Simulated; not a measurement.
# SrCl2 (Fm-3m):Cl_i (8-fold void), thermodynamic levels from a 54-atom cell

Aim: at which Fermi levels does Cl_i (8-fold void) in SrCl2 (Fm-3m) change its charge? The model is a cell of 54 host atoms with 1 Cl put in.

Method: place-levels on PBEsol runs: charge-transition levels and formation energies with image-charge correction and potential alignment at the atomic sites.

### 1. Starting point

The cell holds 55 atoms: 18 Sr and 37 Cl. Its edges and angles: a = 9.769 Å, b = 14.653 Å, c = 14.653 Å, α = 60.0°, β = 60.0°, γ = 60.0°. It derives from SrCl2 (space group Fm-3m). Nearest the centre at fractional (0.250, 0.833, 0.167): Cl55 at 0.00 Å, Cl11 at 2.99 Å, Cl24 at 2.99 Å, Cl20 at 2.99 Å, Cl48 at 2.99 Å, Cl21 at 2.99 Å, Cl47 at 2.99 Å, Cl3 at 2.99 Å.

As a file:

```xyz
55
Lattice="0.0000 6.9077 6.9077 10.3615 0.0000 10.3615 10.3615 10.3615 0.0000" Properties=species:S:1:pos:R:3 pbc="T T T"
Sr    0.0000    0.0000    0.0000
Cl    5.1807    5.1807    5.1807
Cl    1.7269    1.7269    1.7269
Sr    3.4538    3.4538    0.0000
Cl    8.6346    8.6346    5.1807
Cl    5.1807    5.1807    1.7269
Sr    6.9077    6.9077    0.0000
Cl   12.0884   12.0884    5.1807
Cl    8.6346    8.6346    1.7269
Sr    3.4538    0.0000    3.4538
Cl    8.6346    5.1807    8.6346
Cl    5.1807    1.7269    5.1807
Sr    6.9077    3.4538    3.4538
Cl   12.0884    8.6346    8.6346
Cl    8.6346    5.1807    5.1807
Sr   10.3615    6.9077    3.4538
Cl   15.5422   12.0884    8.6346
Cl   12.0884    8.6346    5.1807
Sr    6.9077    0.0000    6.9077
Cl   12.0884    5.1807   12.0884
Cl    8.6346    1.7269    8.6346
Sr   10.3615    3.4538    6.9077
Cl   15.5422    8.6346   12.0884
Cl   12.0884    5.1807    8.6346
Sr   13.8153    6.9077    6.9077
Cl   18.9961   12.0884   12.0884
Cl   15.5422    8.6346    8.6346
Sr    0.0000    3.4538    3.4538
Cl    5.1807    8.6346    8.6346
Cl    1.7269    5.1807    5.1807
Sr    3.4538    6.9077    3.4538
Cl    8.6346   12.0884    8.6346
Cl    5.1807    8.6346    5.1807
Sr    6.9077   10.3615    3.4538
Cl   12.0884   15.5422    8.6346
Cl    8.6346   12.0884    5.1807
Sr    3.4538    3.4538    6.9077
Cl    8.6346    8.6346   12.0884
Cl    5.1807    5.1807    8.6346
Sr    6.9077    6.9077    6.9077
Cl   12.0884   12.0884   12.0884
Cl    8.6346    8.6346    8.6346
Sr   10.3615   10.3615    6.9077
Cl   15.5422   15.5422   12.0884
Cl   12.0884   12.0884    8.6346
Sr    6.9077    3.4538   10.3615
Cl   12.0884    8.6346   15.5422
Cl    8.6346    5.1807   12.0884
Sr   10.3615    6.9077   10.3615
Cl   15.5422   12.0884   15.5422
Cl   12.0884    8.6346   12.0884
Sr   13.8153   10.3615   10.3615
Cl   18.9961   15.5422   15.5422
Cl   15.5422   12.0884   12.0884
Cl   10.3615    3.4538   10.3615
```

Known beforehand: the electronic dielectric constant, 3.02, and the static one, 7.80, from a response run on this crystal (DFPT, PBEsol) at that run's own cell.

The cell's shortest repeat is 9.8 Å.

### 2. The runs of each charge state

A transition level is the Fermi level at which two charge states cost the same, so each charge needs its own total energy, at its own relaxed structure.

Random displacements of about 0.05 Å break the site symmetry at the start, so that the relaxation can reach a distorted minimum if there is one. Forces are taken at one point at (¼, ¼, ¼). The cell holds 1 electron more than the neutral one, with a uniform background that keeps it neutral on the whole.

The sampling was tested on the host first: at the k-points planned (1x1x1 shifted 0.25 0.25 0.25) its energy lies 0.000 eV an atom from the dense-mesh value, under the bound of 0.02 eV set for this test; that bounds the host's error, not the defect's.

One state's input; the others differ in charge, spin, start and seed, and in occupations where the table says so.

qm1.relax/input.yaml

```yaml
crystal:
  lattice:
    - [0.0, 3.45382961, 3.45382961]
    - [3.45382961, 0.0, 3.45382961]
    - [3.45382961, 3.45382961, 0.0]
  atoms:
    - { symbol: Sr, position: [0.0, 0.0, 0.0] }
    - { symbol: Cl, position: [0.75, 0.75, 0.75] }
    - { symbol: Cl, position: [0.25, 0.25, 0.25] }
  supercell: [2, 3, 3]
  defects:
    - { interstitial: { symbol: Cl, position: [0.25, 0.833333, 0.166667] } }
total_charge: -1
basis:
  ecutwfc: 420
  xc_grid: 2
hamiltonian:
  xc: pbesol
kpoints:
  mp_grid: { grid: [1, 1, 1], shift: [0.25, 0.25, 0.25] }
scf:
  occupations: { method: fixed }
  max_iter: 80
output:
  forces: true
  charged_corrections: { epsilon: 3.02, static_epsilon: 7.8 }
relax:
  f_tol: 0.02
  max_steps: 80
  random_displacement: { amplitude: 0.05, seed: 4984 }
checkpoint:
  write: "../qm1.relax.run"
  compress: false
  write_wavefunctions: true
  write_every: 100000
```

Run with:

```bash
$ dft run input.yaml --threads 4 --pin off --max-ram 7536MiB --backend cpu --events-out ev --progress --plain --runs-dir out
```

Defect states can disperse in a cell of this size, so the energy is taken again at a 2×2×2 shifted mesh, on the relaxed structure.

The run of this state that the levels use, under PBEsol:

qm1.point/input.yaml

```yaml
crystal:
  checkpoint: "../qm1.relax.run"
  host: checkpoint
total_charge: -1
basis:
  ecutwfc: 420
  xc_grid: 2
hamiltonian:
  xc: pbesol
kpoints:
  mp_grid: { grid: [2, 2, 2], shift: [0.5, 0.5, 0.5] }
scf:
  occupations: { method: fermi_dirac, width: 0.01 }
  max_iter: 80
output:
  forces: true
  eigenvalues: true
  charged_corrections:
    epsilon: 3.02
    static_epsilon: 7.8
    defect_position: [0.25, 0.833333, 0.166667]
  eigenstates: { localisation: true }
  populations: true
  band_densities: [{ bands: [v1, v1] }, { bands: [c1, c1] }]
  write_density: true
  write_potential: true
  volumetric_format: npy
  elf: true
checkpoint:
  read: "../qm1.relax.run"
  write: "../qm1.point.run"
  compress: false
  write_wavefunctions: false
  write_every: 100000
```

Relaxations under PBEsol at one point at (¼, ¼, ¼); times on 4 threads of Arm Neoverse V1, shared host:

```tsv
charge	moment (μB)	occupations	outcome	steps	largest displacement against the far atoms (Å)	time
−1	0	fixed	converged	4	0.21	67 s
0	1	fixed	converged	10	0.18	9 min
+1	0	fixed	not converged	-	-	75 s
+1	0	fermi-dirac	converged	20	0.70	9 min
+1	2	fixed	converged	8	0.16	5.6 min
```

Single points under PBEsol at a 2×2×2 shifted mesh; times on 4 threads of Arm Neoverse V1, shared host:

```tsv
charge	moment (μB)	occupations	outcome	time
−1	0	fermi-dirac	converged	2 min
0	1	fermi-dirac	converged	4.3 min
+1	0	fermi-dirac	converged	1.9 min
+1	2	fermi-dirac	converged	4.4 min
```

Distances (Å) from Cl55 to the nearest atoms after relaxation with PBEsol:

```tsv
charge	moment (μB)	1.	2.	3.	4.	5.	6.
−1	0	Cl 3.18	Cl 3.18	Cl 3.18	Cl 3.18	Cl 3.18	Cl 3.18
0	1	Cl 2.85	Cl 2.86	Cl 3.16	Cl 3.16	Cl 3.16	Cl 3.16
+1	0	Cl 2.30	Cl 2.30	Cl 3.16	Cl 3.16	Cl 3.16	Cl 3.17
+1	2	Cl 2.87	Cl 2.88	Cl 2.89	Cl 2.90	Cl 3.14	Cl 3.14
```

### 3. Levels against the band edges, PBEsol

A charged cell interacts with its images and the background, and its potential has another zero than the host's. place-levels removes the first by a point-charge model, screened by the static dielectric constant since the ions have relaxed around the charge, and the second by comparing potentials at atoms far from the defect.

The host is a run of the defect-free crystal in the same cutoffs, grids and k-points, so that basis and sampling errors cancel in part in the differences. Its band edges come from a run of the primitive cell that searches the zone for them. The host is run in a cell of 27 atoms on a matching mesh. Chemical potentials are energies per atom of Cl (Cl2 molecule), run with the same functional and cutoff.

levels.point.yaml

```yaml
host:
  run: host.point.run
  levels_from: { run: edges.point.run }
states: [qm1.point.run, q0_M1.point.run, qp1.point.run, qp1_M2.point.run]
geometry_from:
  qm1.point.run: qm1.relax.run
  q0_M1.point.run: q0_M1.relax.run
  qp1.point.run: qp1.relax_smeared.run
  qp1_M2.point.run: qp1_M2.relax.run
  host.point.run: host.relax.run
chemical_potentials:
  Cl:
    energy: -1060.711994
    dataset: "<sha256 of the dataset>"
epsilon: 3.02
static_epsilon: 7.8
vertical:
  - { from: qm1.point.run, to: qm1.point_neutral.run }
  - { from: qp1.point.run, to: qp1.point_neutral.run }
  - { from: qp1_M2.point.run, to: qp1_M2.point_neutral.run }
```

Run with:

```bash
$ dft place-levels levels.point.yaml -- --threads 4 --pin off --max-ram 7536MiB
```

Numbers of over 12 decimals in the logs are rounded to 6 here.

Output:

```text
[... repeated set-up lines and file paths are left out, and long positions are rounded to six places ...]
(+1/0) 0.607 eV above the valence edge, 4.646 eV under the conduction edge; not on the lower envelope
(0/-1) 0.558 eV above the valence edge, 4.695 eV under the conduction edge; not on the lower envelope
(+1/-1) 0.582 eV above the valence edge, 4.671 eV under the conduction edge: charges between them are lowest nowhere
formation energy of charge +1: +0.685 eV with the Fermi level at the valence edge
formation energy of charge 0: +1.292 eV with the Fermi level at the valence edge
formation energy of charge -1: +1.850 eV with the Fermi level at the valence edge
vertical -1 to 0: no energy, since no alignment is typed
  the change from vertical[0].from (qm1.point.run) to vertical[0].to (qm1.point_neutral.run): by its potential at epsilon 3.02 it stands at 0.249 0.836 0.166, with an rms radius of about 4.8 Å (2.3 3.0 3.0 Å across the planes of the cell's vectors); [...]
vertical +1 to 0: no energy, since no alignment is typed
  the change from vertical[1].from (qp1.point.run) to vertical[1].to (qp1.point_neutral.run): by its potential at epsilon 3.02 it stands at 0.250 0.834 0.166, with an rms radius of about 2.8 Å (0.8 2.6 0.8 Å across the planes of the cell's vectors); [...]
vertical +1 to 0: no energy, since no alignment is typed
  the change from vertical[2].from (qp1_M2.point.run) to vertical[2].to (qp1_M2.point_neutral.run): by its potential at epsilon 3.02 it stands at 0.247 0.837 0.166, with an rms radius of about 3.6 Å (2.1 2.4 1.7 Å across the planes of the cell's vectors); [...]
  edges by pbesol of host.levels_from (edges.point.run), its mesh sampled to repeats of 34.19 Å (the valence edge +0.041 eV and the conduction edge -0.222 eV from those of the host's own run), gap 5.253 eV; the host is sampled to repeats of 25.85 Å
  the defect's cells are sampled to repeats of 25.85 Å, like sampling
  charge +1: -102247.9565 eV with its correction of +0.324 eV, at epsilon 7.8, aligned at sites: +0.0966 eV, mean over 40 atomic sites at or beyond 4.88 Å from the defect at [0.2500, 0.8333, 0.1667], with -0.012206 for the charge's moments and without [...]
  charge 0: +0.000 eV for its dipole among its images, +0.000 omitted
  charge -1: -102240.1645 eV with its correction of +0.016 eV, at epsilon 7.8, aligned at sites: +0.2114 eV, mean over 40 atomic sites at or beyond 4.88 Å from the defect at [0.2500, 0.8333, 0.1667], with -0.017572 for the charge's moments and without [...]
  charge +1: states[3] (qp1_M2.point.run) stands 0.713 eV higher, with a moment of 2.00 μB against 0.00
  of states[2] (qp1.point.run): it parts from the run at its places by a charge that spreads by about 2.6 Å along one vector (2.1 Å or more is wide), by its potential at epsilon 3.02, taken for that of held ions (one typed too small widens it), where the cell [...]
  of states[1] (q0_M1.point.run): its alignment with the host at atomic sites is doubtful: the mean over the far sites moves by +0.0548 eV from their farther parts to their nearer, more than 0.05 eV. [...]
  of states[0] (qm1.point.run): it parts from the run at its places by a charge that spreads by about 2.3 Å along one vector (1.4 Å or more is wide), by its potential at epsilon 3.02, taken for that of held ions (one typed too small widens it), where the cell [...]
  of states[3] (qp1_M2.point.run): it parts from the run at its places by a charge that spreads by about 2.1 Å along one vector (1.4 Å or more is wide), by its potential at epsilon 3.02, taken for that of held ions (one typed too small widens it), where the [...]
  of vertical[0].from (qm1.point.run): it parts from the run at its places by a charge that spreads by about 2.3 Å along one vector (1.4 Å or more is wide), by its potential at epsilon 3.02, taken for that of held ions (one typed too small widens it), where [...]
  vertical[0].to (qm1.point_neutral.run): levels filled in part (TS 0.013 eV): its energy is of no whole electron's
  of vertical[0].to (qm1.point_neutral.run): its moments are held at its close (magnetization.spin_locking), by a field of 0.001 eV a Bohr magneton, and its energy and levels are of the state that this holds: a run that lets them go can end lower
  of vertical[1].from (qp1.point.run): it parts from the run at its places by a charge that spreads by about 2.6 Å along one vector (2.1 Å or more is wide), by its potential at epsilon 3.02, taken for that of held ions (one typed too small widens it), where [...]
  of vertical[2].from (qp1_M2.point.run): it parts from the run at its places by a charge that spreads by about 2.1 Å along one vector (1.4 Å or more is wide), by its potential at epsilon 3.02, taken for that of held ions (one typed too small widens it), [...]
  of vertical[2].to (qp1_M2.point_neutral.run): it set out from the moments of a save, which an earlier run chose (saved_moments_taken)
```

Wall time 0.49 s (4 threads of Arm Neoverse V1, shared host).

Under PBEsol the gap is 5.25 eV, (+1/0) 0.61, (0/−1) 0.56 eV; the steps are inverted, so the lowest state changes at (+1/−1) 0.58 eV.

Levels between the charges placed, in eV above the valence top:

```tsv
	gap (eV)	(+1/0)	(0/−1)
PBEsol	5.25	0.61	0.56
```

Corrections by state:

```tsv
charge	moment (μB)	image terms and alignment (eV)	band filling (eV)	ε used	over the lowest of its charge, as the program ranks them, band filling apart (eV)
+1	0.0	0.324	-	7.80	0.000
0	1.0	0.000	-	-	0.000
−1	0.0	0.016	-	7.80	0.000
+1	2.0	0.323	-	7.80	0.713
```

The charged structures listed were also run neutral, and place-levels reads from each pair, by the potential or the spins, how wide the charge is by which they differ; that can be the carrier of either run.

```tsv
charge	rms radius (Å)	spread where it is widest against the cell (Å)	wide from (Å)	reading
+1	2.8	2.61	2.07	wide
−1	4.8	2.26	1.38	wide
```

The neutral runs of these pairs need not share the spin of the lowest neutral state, and very wide values only mean spread over the cell.

From the program's caveats on the states, each cut to its opening words:

- charge +1: it parts from the run at its places by a charge that spreads by about 2.6 Å along one vector (2.1 Å or more is wide), by its potential at epsilon 3.02, taken [...]
- charge +1: its alignment with the host at atomic sites is doubtful: the mean over the far sites moves by +0.0706 eV from their farther parts to their nearer, more than [...]
- charge 0 (1 μB): its alignment with the host at atomic sites is doubtful: the mean over the far sites moves by +0.0548 eV from their farther parts to their nearer, more than [...]
- charge −1: it parts from the run at its places by a charge that spreads by about 2.3 Å along one vector (1.4 Å or more is wide), by its potential at epsilon 3.02, taken [...]
- charge −1: its alignment with the host at atomic sites is doubtful: the mean over the far sites moves by +0.0969 eV from their farther parts to their nearer, more than [...]
- charge +1 (2 μB): it parts from the run at its places by a charge that spreads by about 2.1 Å along one vector (1.4 Å or more is wide), by its potential at epsilon 3.02, taken [...]

The host's formation energy from the elements is -2.576 eV per atom; it sets how far the chemical potentials can move.

Limit set by the element alone; other compounds of these elements are not counted. Chemical potentials from the elements' reference states: Cl 0.00 eV, Sr -7.73 eV. Formation energies (Cl-rich), with the Fermi level at the valence top and at the conduction bottom (gap 5.25 eV):

```tsv
charge	at valence top (eV)	at conduction bottom (eV)	correction included (eV)
+1	0.69	5.94	0.32
0	1.29	1.29	0.00
−1	1.85	-3.40	0.02
```

| Fermi level (eV) | lowest formation energy (eV) |
| --- | --- |
| 0.00 | 0.69 |
| 0.48 | 1.16 |
| 0.95 | 0.90 |
| 1.43 | 0.42 |
| 1.91 | -0.06 |
| 2.39 | -0.54 |
| 2.87 | -1.02 |
| 3.34 | -1.49 |
| 3.82 | -1.97 |
| 4.30 | -2.45 |
| 4.78 | -2.93 |
| 5.25 | -3.40 |

Limit set by the element alone; other compounds of these elements are not counted. Chemical potentials from the elements' reference states: Sr 0.00 eV, Cl -3.86 eV. Formation energy by charge state (Sr-rich; gap 5.25 eV):

```tsv
charge	at valence top (eV)	at conduction bottom (eV)	correction included (eV)
+1	4.55	9.80	0.32
0	5.16	5.16	0.00
−1	5.71	0.46	0.02
```

(Fermi level (eV), lowest formation energy (eV)): (0.00, 4.55), (0.48, 5.03), (0.95, 4.76), (1.43, 4.28), (1.91, 3.81), (2.39, 3.33), (2.87, 2.85), (3.34, 2.37), (3.82, 1.89), (4.30, 1.42), (4.78, 0.94), (5.25, 0.46)

### 4. Placing the levels, r2SCAN

r2SCAN on the same structure is run to see how far the result rests on the functional, though not on the errors that semilocal functionals share; the sampling changes too, to one point at (¼, ¼, ¼), so differences hold both changes.

qm1.r2scan/input.yaml, as its differences from qm1.point/input.yaml of step 2:

```diff
@@ -5,8 +5,8 @@
 basis:
-  ecutwfc: 420
+  ecutwfc: 500
   xc_grid: 2
 hamiltonian:
-  xc: pbesol
+  xc: r2scan
 kpoints:
-  mp_grid: { grid: [2, 2, 2], shift: [0.5, 0.5, 0.5] }
+  mp_grid: { grid: [1, 1, 1], shift: [0.25, 0.25, 0.25] }
 scf:
@@ -29,4 +29,3 @@
 checkpoint:
-  read: "../qm1.relax.run"
-  write: "../qm1.point.run"
+  write: "../qm1.r2scan.run"
   compress: false
```

It took 58 s on 4 threads; peak memory 3.1 GiB.

levels.r2scan.yaml

```yaml
host:
  run: host.r2scan.run
states: [qm1.r2scan.run, q0_M1.r2scan.run, qp1.r2scan.run, qp1_M2.r2scan.run]
geometry_from:
  qm1.r2scan.run: qm1.relax.run
  q0_M1.r2scan.run: q0_M1.relax.run
  qp1.r2scan.run: qp1.relax_smeared.run
  qp1_M2.r2scan.run: qp1_M2.relax.run
  host.r2scan.run: host.relax.run
chemical_potentials:
  Cl:
    energy: -1083.517615
    dataset: "<sha256 of the dataset>"
```

Run with:

```bash
$ dft place-levels levels.r2scan.yaml -- --threads 4 --pin off --max-ram 7536MiB
```

Output:

```text
(+1/0) 0.443 eV above the valence edge, 5.528 eV under the conduction edge
(0/-1) 0.706 eV above the valence edge, 5.266 eV under the conduction edge
formation energy of charge +1: +1.006 eV with the Fermi level at the valence edge
formation energy of charge 0: +1.449 eV with the Fermi level at the valence edge
formation energy of charge -1: +2.155 eV with the Fermi level at the valence edge
  edges by r2scan, gap 5.971 eV; the host is sampled to repeats of 12.92 Å
[... the lines on each state left out ...]
```

It took 0.26 s on 4 threads.

Under r2SCAN the gap is 5.97 eV, (+1/0) 0.44, (0/−1) 0.71 eV; the stage before (PBEsol, at other k-points) gave a gap of 5.25 eV and levels within 0.16 eV of these.

### 5. What a wrong or other choice does

The levels are placed again with one choice changed, to see how much they rest on it.

levels.try0.yaml is levels.point.yaml with these lines changed:

```diff
-epsilon: 3.02
-static_epsilon: 7.8
+epsilon: 500.0
+static_epsilon: 500.0
```

Run with:

```bash
$ dft place-levels levels.try0.yaml -- --threads 4 --pin off --max-ram 7536MiB
```

Output:

```text
[...]
formation energy of charge +1: +0.533 eV with the Fermi level at the valence edge
formation energy of charge 0: +1.292 eV with the Fermi level at the valence edge
formation energy of charge -1: +1.697 eV with the Fermi level at the valence edge
vertical -1 to 0: no energy, since no alignment is typed
vertical +1 to 0: no energy, since no alignment is typed
vertical +1 to 0: no energy, since no alignment is typed
[...]
[... the lines on each state left out ...]
```

Wall time 0.47 s (4 threads of Arm Neoverse V1, shared host).

The change: a very large dielectric constant, which removes the point-charge term and changes the alignment.

Levels in eV above the valence top; the changed ones are not the defect's:

```tsv
	gap (eV)	(+1/0)	(0/−1)
changed	5.25	0.76	0.41
as set up	5.25	0.61	0.56
```

The largest shift is 0.15 eV.

### 6. The ladder

Levels between neighbouring charges, in eV above each run's own valence top:

```tsv
	gap (eV)	(+1/0)	(0/−1)	CPU time a state at this stage (restarts are quicker than cold starts)
PBEsol, 2×2×2 shifted mesh	5.25	0.61	0.56	12 min
r2SCAN on PBEsol structures, (¼, ¼, ¼)	5.97	0.44	0.71	7.7 min
```

### 7. Results

| Property | Result |
| --- | --- |
| gap of the host | 5.25 eV (PBEsol) |
| level (plus 1/0) | 0.61 eV above the valence top, not a change between lowest states |
| level (0/minus 1) | 0.56 eV above the valence top, not a change between lowest states |
| level (plus 1/minus 1) | 0.58 eV above the valence top |
| lowest of the charges placed, just above the valence top (0.02 eV) | +1 |
| lowest of the charges placed, just below the conduction bottom (0.02 eV) | −1 |
| lowest formation energy at mid-gap of the charges run, Cl-rich | -0.78 eV |
| lowest formation energy at mid-gap of the charges run, Sr-rich | 3.09 eV |

In words: Of the charges placed (−1, 0 and +1), the lowest changes at 0.58 eV (+1/−1) above the valence top, in a gap of 5.25 eV. (+1/−1) passes over charge 0, which lies 0.02 eV above the two there; a lower structure or spin state of it, if missed, would change that. Charges above +1 and below −1 were not placed, so these runs say nothing of levels that involve them. States placed: +1 at 0 μB and 2 μB; 0 at 1 μB; −1 at 0 μB. Other spin states or structures, where not listed, weren't placed. The program doubts the alignment of potentials for at least one state, a sign that the cell is small. What this leaves open: PBEsol makes the gap too small and tends to spread out bound carriers; where a gas molecule sets a chemical potential or the host's formation energy, its binding is uncorrected.

[Logs are printed without paths, hosts, clocks, repeated set-up lines and the standing remarks that a program may print on its own settings, such as how far it seeks lower states.]

[Hosts, paths, dates, database ids (printed as entryN), source tags and the programs' standing remarks are cut or masked in the printed files.]

[Where a table of states has a column of steps, it counts the stored structures, which are thinned; the runs took as many ionic steps or more.]

[A defect's name tells the site on which it was built; relaxed atoms can leave that site.]

[For some hosts the program warned that the k-mesh of the response run may be too coarse for force constants and the static dielectric constant; such warnings are not shown here.]
